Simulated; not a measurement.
# ZrS3 (layers cut from the bulk crystal): the gap up the ladder of methods

Aim: the gap of ZrS3 (layers cut from the bulk crystal) at several levels of theory on one structure, with the time that each takes.

Method: density functionals, hybrids and G0W0, plane waves, PAW.

Most raw output is cut from this account.

In doubt: masses and optical values from hybrid runs of this build are listed as unsure (step 7), which bears on the screening that GW takes from such a start.

### 1. Starting point

The cell holds 8 atoms: 6 S and 2 Zr. Cell: a = 5.109 Å, b = 3.612 Å, c = 35.000 Å, α = 90.0°, β = 90.0°, γ = 90.0°. It derives from ZrS3. Vacuum lies along c.

The structure was relaxed with PBE-D3(BJ). At the settings of the band run the largest force is still 0.11 eV/Å. The runs that relaxed it are not among those shown. The Coulomb interaction is cut off across the vacuum.

### 2. PBE on the 4×6×1 mesh

Levels along a band path, at the cheap level, show where the edges lie and whether the meshes to come will hold them.

This step: DFT, PBE, plane waves, PAW; PAW set soft_1.

File input.yaml:

```yaml
crystal:
  lattice:
    - [5.1089150974, 0.0, 0.0]
    - [0.0, 3.6117255699, 0.0]
    - [0.0, 0.0, 35.0]
  atoms:
    - { symbol: S, position: [0.8797050405, 0.75, 0.4157872515] }
    - { symbol: S, position: [0.4714491674, 0.75, 0.4158064238] }
    - { symbol: Zr, position: [0.6756376397, 0.25, 0.4605983688] }
    - { symbol: S, position: [0.175629567, 0.25, 0.4859499107] }
    - { symbol: S, position: [0.675641243, 0.75, 0.5140500893] }
    - { symbol: Zr, position: [0.1756331703, 0.75, 0.5394016312] }
    - { symbol: S, position: [0.3798216426, 0.25, 0.5841935762] }
    - { symbol: S, position: [0.9715657695, 0.25, 0.5842127485] }
  periodic: [true, true, false]
kpoints:
  mp_grid: { grid: [4, 6, 1] }
  band_path:
    path: [[0, 0, 0], [0.5, 0, 0], [0.5, 0.5, 0], [0, 0.5, 0], [0, 0, 0]]
    npoints: 10
hamiltonian:
  xc: pbe
  pseudopotentials: { kind: paw, paw: { folder: soft_1 } }
scf:
  occupations: { method: fermi_dirac, width: 0.02 }
  n_extra_bands: 6
output:
  eigenvalues: true
  forces: true
  stress: true
  write_density: true
  write_potential: true
  elf: true
  volumetric_format: npy
```

Run with:

```sh
> dft run input.yaml --threads 4 --pin off --max-ram 17510MiB --backend cpu --events-out ev --progress --plain --runs-dir out
```

Run time: 15 s. Hardware: 4 threads of Arm Neoverse V2, shared host; peak memory 1.1 GiB; 56 s of CPU time.

This step gave:

- filled bands: 30
- gap: 1.086 eV
- valence top at: k = (0.200, 0.000, 0.000)
- conduction bottom at: Γ
- least direct gap: 1.179 eV
- cell height: 35 Å
- thickness between outer atoms: 5.895 Å
- ionisation potential (top face): 5.955 eV
- electron affinity (top face): 4.869 eV

The gap is indirect, with the least direct gap 0.09 eV higher.

### 3. PBE+SOC on the 4×6×1 mesh

Spin-orbit coupling can split or shift the edges; a non-collinear run measures by how much.

This step: DFT, PBE with spin-orbit coupling, plane waves, PAW; PAW set soft_1.

Changes to input.yaml since step 2:

```diff
@@ -22,6 +22,9 @@
   xc: pbe
-  pseudopotentials: { kind: paw, paw: { folder: soft_1 } }
+  pseudopotentials: { kind: paw_fr, paw: { folder: soft_1 } }
 scf:
   occupations: { method: fermi_dirac, width: 0.02 }
-  n_extra_bands: 6
+  n_extra_bands: 12
+magnetization:
+  noncollinear: true
+  spin_orbit: true
 output:
@@ -30,5 +33 @@
   stress: true
-  write_density: true
-  write_potential: true
-  elf: true
-  volumetric_format: npy
```

It took 2.3 min on 4 threads; peak memory 3.2 GiB.

Numbers from this step:

| Item | Value |
| --- | --- |
| filled bands | 60 |
| gap | 1.085 eV |
| valence top at | k = (0.200, 0.000, 0.000) |
| conduction bottom at | Γ |
| least direct gap | 1.158 eV |
| cell height | 35 Å |
| thickness between outer atoms | 5.895 Å |
| ionisation potential (top face) | 5.952 eV |
| electron affinity (top face) | 4.867 eV |

The gap is that of PBE.

### 4. HSE06 on the 2×4×1 mesh

The screened hybrid is the usual rung above semilocal functionals: a quarter of exact exchange, cut off beyond a few ångström.

This step: DFT, HSE06, plane waves, PAW; PAW set soft_1.

Changes to input.yaml since step 3:

```diff
@@ -16,18 +16,20 @@
 kpoints:
-  mp_grid: { grid: [4, 6, 1] }
+  mp_grid: { grid: [2, 4, 1] }
   band_path:
-    path: [[0, 0, 0], [0.5, 0, 0], [0.5, 0.5, 0], [0, 0.5, 0], [0, 0, 0]]
-    npoints: 10
+    path:
+      - [0.0, 0.0, 0.0]
+      - [0.5, 0.0, 0.0]
+      - [0.5, 0.5, 0.0]
+      - [0.0, 0.5, 0.0]
+      - [0.2, 0.0, 0.0]
+      - [0.1, 0.0, 0.0]
+    npoints: 1
 hamiltonian:
-  xc: pbe
-  pseudopotentials: { kind: paw_fr, paw: { folder: soft_1 } }
+  xc: hse06
+  pseudopotentials: { kind: paw, paw: { folder: soft_1 } }
 scf:
-  occupations: { method: fermi_dirac, width: 0.02 }
-  n_extra_bands: 12
-magnetization:
-  noncollinear: true
-  spin_orbit: true
+  occupations: { method: fixed }
+  n_extra_bands: 6
+  convergence: { dr2_threshold: 1.0e-10 }
 output:
   eigenvalues: true
-  forces: true
-  stress: true
```

Wall time 2.8 min (4 threads); peak memory 8.9 GiB.

Numbers from this step:

- gap: 1.965 eV
- valence top at: k = (0.200, 0.000, 0.000)
- conduction bottom at: Γ
- least direct gap: 2.056 eV
- ionisation potential (top face): 6.591 eV
- electron affinity (top face): 4.626 eV

The gap stands +0.88 eV against PBE.

### 5. PBE0 on the 2×4×1 mesh

PBE0 differs from HSE06 by long-range exchange, so the pair shows what that tail is worth.

This step: DFT, PBE0, plane waves, PAW; PAW set soft_1.

Changes to input.yaml since step 4:

```diff
@@ -27,3 +27,3 @@
 hamiltonian:
-  xc: hse06
+  xc: pbe0
   pseudopotentials: { kind: paw, paw: { folder: soft_1 } }
@@ -32,4 +32,7 @@
   n_extra_bands: 6
-  convergence: { dr2_threshold: 1.0e-10 }
 output:
   eigenvalues: true
+  write_density: true
+  write_potential: true
+  elf: true
+  volumetric_format: npy
```

Wall time 3.3 min (4 threads); peak memory 8.9 GiB.

Numbers from this step:

```
gap                             : 2.677 eV
valence top at                  : k = (0.200, 0.000, 0.000)
conduction bottom at            : Γ
least direct gap                : 2.779 eV
ionisation potential (top face) : 6.950 eV
electron affinity (top face)    : 4.273 eV
```

The gap stands +1.59 eV against PBE.

### 6. G0W0@PBE, 4×4×1 mesh, 442 empty bands, screening to 45 eV, PAW set soft_1 files

Now the one-shot GW correction: screening in the RPA, then the self-energy of the levels asked for. This step takes PAW set soft_1 files.

This step: G0W0 on PBE, plane waves, PAW; PAW set soft_1.

Changes to input.yaml since step 5:

```diff
@@ -16,14 +16,5 @@
 kpoints:
-  mp_grid: { grid: [2, 4, 1] }
-  band_path:
-    path:
-      - [0.0, 0.0, 0.0]
-      - [0.5, 0.0, 0.0]
-      - [0.5, 0.5, 0.0]
-      - [0.0, 0.5, 0.0]
-      - [0.2, 0.0, 0.0]
-      - [0.1, 0.0, 0.0]
-    npoints: 1
+  mp_grid: { grid: [4, 4, 1] }
 hamiltonian:
-  xc: pbe0
+  xc: pbe
   pseudopotentials: { kind: paw, paw: { folder: soft_1 } }
@@ -31,8 +22,8 @@
   occupations: { method: fixed }
-  n_extra_bands: 6
-output:
-  eigenvalues: true
-  write_density: true
-  write_potential: true
-  elf: true
-  volumetric_format: npy
+  convergence: { dr2_threshold: 1.0e-10 }
+gw:
+  n_empty_bands: 442
+  ecut_chi: 45.0
+  qp_bands: [v2, c2]
+  qp_kpoints: band_edges
+  screening: { model: contour_deformation }
```

The job ended after 3.8 min (4 threads; peak memory 4 GiB; 15 min of CPU time).

Numbers from this step:

```yaml
bands_summed: 472
plane_waves_in_the_screening_matrix: 429
g0w0_gap_on_the_mesh: 2.140 eV
k_of_the_valence_top: 0.25, 0, 0
k_of_the_conduction_bottom: 0, 0, 0
starting_gap_on_the_mesh: 1.093 eV
least_direct_g0w0_gap_on_the_computed_points: 2.193 eV
```

The gap on the mesh goes from 1.09 eV to 2.14 eV, a correction of +1.05 eV. Between the two edge states, bare exchange in place of the xc potential would open the gap by 7.20 eV, and correlation takes back 6.16 eV.

### 7. G0W0@HSE06, 4×4×1 mesh, 205 empty bands, screening to 27 eV, PAW set soft_1 files

The same correction from a different start measures what one shot leaves open. Bands and cutoff are not those of the step before, so part of the change comes from them.

This step: G0W0 on HSE06, plane waves, PAW; PAW set soft_1.

Changes to input.yaml since step 6:

```diff
@@ -18,3 +18,3 @@
 hamiltonian:
-  xc: pbe
+  xc: hse06
   pseudopotentials: { kind: paw, paw: { folder: soft_1 } }
@@ -22,6 +22,5 @@
   occupations: { method: fixed }
-  convergence: { dr2_threshold: 1.0e-10 }
 gw:
-  n_empty_bands: 442
-  ecut_chi: 45.0
+  n_empty_bands: 205
+  ecut_chi: 27.0
   qp_bands: [v2, c2]
```

Wall time 16 min (4 threads); peak memory 13 GiB; 61 min of CPU time.

Numbers from this step:

| Item | Value |
| --- | --- |
| bands summed | 235 |
| plane waves in the screening matrix | 219 |
| G0W0 gap on the mesh | 2.610 eV |
| k of the valence top | 0.25, 0, 0 |
| k of the conduction bottom | 0, 0, 0 |
| starting gap on the mesh | 1.977 eV |
| least direct G0W0 gap on the computed points | 2.648 eV |

Against the run with 4×4×1 mesh, 442 empty bands, screening to 45 eV, PAW set soft_1 files on PBE, the gap moves by +0.47 eV, while the start moved by +0.88 eV.

### 8. All levels together

Times are wall times on 4 threads of Arm Neoverse V2, shared host, good to a factor of about two. G0W0 rows are gaps on the mesh, lowered by the amount that the mesh misses the start's edges, a rough step that assumes the same correction there, and left as they are where G0W0 moved an edge. Each GW time includes its own self-consistent start, and the row with a band path holds that path's cost.

| level | mesh | empty bands, cutoff | gap (eV) | least direct gap (eV) | time |
| --- | --- | --- | --- | --- | --- |
| PBE | 4×6×1 | - | 1.09 | 1.18 | 15 s |
| PBE+SOC | 4×6×1 | - | 1.08 | 1.16 | 2.3 min |
| HSE06 | 2×4×1 | - | 1.97 | 2.06 | 2.8 min |
| PBE0 | 2×4×1 | - | 2.68 | 2.78 | 3.3 min |
| G0W0@PBE | 4×4×1 | 442, 45 eV | 2.13 | - | 3.8 min |
| G0W0@HSE06 | 4×4×1 | 205, 27 eV | 2.60 | - | 16 min |

### 9. Summary of results

| Quantity | Value |
| --- | --- |
| PBE | 1.09 eV |
| PBE+SOC | 1.08 eV |
| HSE06 | 1.97 eV |
| PBE0 | 2.68 eV |
| G0W0@PBE | 2.13 eV (472 bands) |
| G0W0@HSE06 | 2.60 eV (235 bands) |
| how G0W0 is read | gap on the mesh, lowered by the amount that the mesh misses the start's edges, a rough step that assumes the same correction there |
| known limits | not at the basis limit; coarse mesh for a sheet; no spin-orbit coupling |

**Reading.** The lowest rung within 0.25 eV of G0W0@PBE is HSE06 (1.97 eV), though that yardstick moves with the start of G0W0. Of the functionals, HSE06 lies nearest G0W0@PBE (−0.17 eV). The G0W0 values span 0.47 eV over their starting points, which themselves span 0.88 eV; the highest and lowest are at different counts of bands, so the spread is not like for like. PBE0 lies 0.71 eV above HSE06, from the long-range exchange that HSE06 screens away. Spin-orbit coupling changes the PBE gap by −0.001 eV; only rows marked SOC hold it. The G0W0 rows differ in bands and cutoff, so their differences hold a basis part of either sign. Bands and cutoff are finite, so the gap is not at the basis limit. The miss can reach some tenths of an eV and take either sign; the mesh is an error of its own. Mesh or cutoff lie under what a gap needs, so these runs test behaviour and cost; their gaps are not to be quoted. The mesh in the plane is coarse for a sheet; gap and any exciton binding can still move on denser ones.

[Paths, hosts, dates, memory and timing lines, banners, echoed tables and standing remarks are left out of the program output.]

[Logs are printed without paths, hosts, clocks, repeated set-up lines and the standing remarks that a program may print on its own settings, such as how far it seeks lower states.]

[Runs of the session that timed out or met a known fault of the program may be left out.]

[Cells called generated may have been cut or substituted from an entry of the Crystallography Open Database or the Materials Project.]

[Hosts, paths, dates, database ids (printed as entryN), source tags and the programs' standing remarks are cut or masked in the printed files.]
